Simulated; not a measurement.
# CaO (Lime, Fm-3m): optical mode 3 T1u, moving along [001] against strain, fitted and tested on a withheld row

System: CaO (Lime, Fm-3m), 1 O and 1 Ca in the cell. From the study “CaO (Lime, Fm-3m): modes against uniaxial strain along [110]”.

Method: DFT PBE, scalar-relativistic, plane waves, PAW; PAW set soft_1. Settings shared by all rows: cutoff 420 eV, 8×8×8 k-mesh. These are harmonic frequencies at zero temperature: anharmonic shifts, linewidths and thermal expansion are left out. Only the zone centre was solved, so an instability at another wavevector cannot show here.

Without the LO-TO term; optical modes are counted from below at rest and tracked from member to member by their patterns, and modes that stay within 0.3 cm⁻¹ of each other stand once; labels, where given, are those at rest; the edges not held and the atoms are relaxed in each cell.

Results; the value marked ? is withheld:

| strain (%) | optical mode 3 T1u, moving along [001] (cm⁻¹) |
| --- | --- |
| -4 | 229.16 |
| -3 | 235.52 |
| -2 | ? |
| -1 | 248.55 |
| 0 | 255.10 |
| 1 | 261.75 |
| 2 | 268.37 |
| 3 | 274.96 |
| 4 | 281.54 |

What optical mode 3 T1u, moving along [001] should the row at strain = -2 % hold? Fit a suitable law to the other rows.

**Law.** A mode that keeps its pattern shifts smoothly with strain, linearly at first; a cubic holds the slope and its change. In symbols, ω = c0 + c1 x + c2 x² + c3 x³, x in %, with optical mode 3 T1u, moving along [001] in cm⁻¹.

**Fit.** Least squares on 8 rows gives c0 = 255.123, c1 = 6.6074, c2 = 0.014015 and c3 = -0.0037472.

| strain (%) | computed | fit | computed − fit |
| --- | --- | --- | --- |
| -4 | 229.16 | 229.157 | 0.003 |
| -3 | 235.52 | 235.528 | -0.008 |
| -1 | 248.55 | 248.533 | 0.017 |
| 0 | 255.10 | 255.123 | -0.023 |
| 1 | 261.75 | 261.741 | 0.009 |
| 2 | 268.37 | 268.364 | 0.006 |
| 3 | 274.96 | 274.970 | -0.010 |
| 4 | 281.54 | 281.537 | 0.003 |

At zero strain the mode shifts by 6.61 cm⁻¹, or 2.59 %, for each percent of strain.

**Prediction.** At strain = -2 % the law predicts 241.994 cm⁻¹. The computed value is 242.00 cm⁻¹, within one unit of its last digit of the prediction. The row lies between fitted rows, so this is an interpolation. The miss is of the size of the rounding of the printed values.

Wall times in the study that this comes from, which may hold more runs than are used here (PBE, CaO, 2 atoms, k-mesh 8×8×8, cutoff 420 eV), all on 4 threads of Arm Neoverse V1, shared host:

| run | runs | wall time |
| --- | --- | --- |
| cell relaxation | 10 | 0.95 to 4.6 s each |
| DFPT phonons | 9 | 5.1 to 7.4 s each |

[Hosts, paths, dates, database ids (printed as entryN), source tags and the programs' standing remarks are cut or masked in the printed files.]
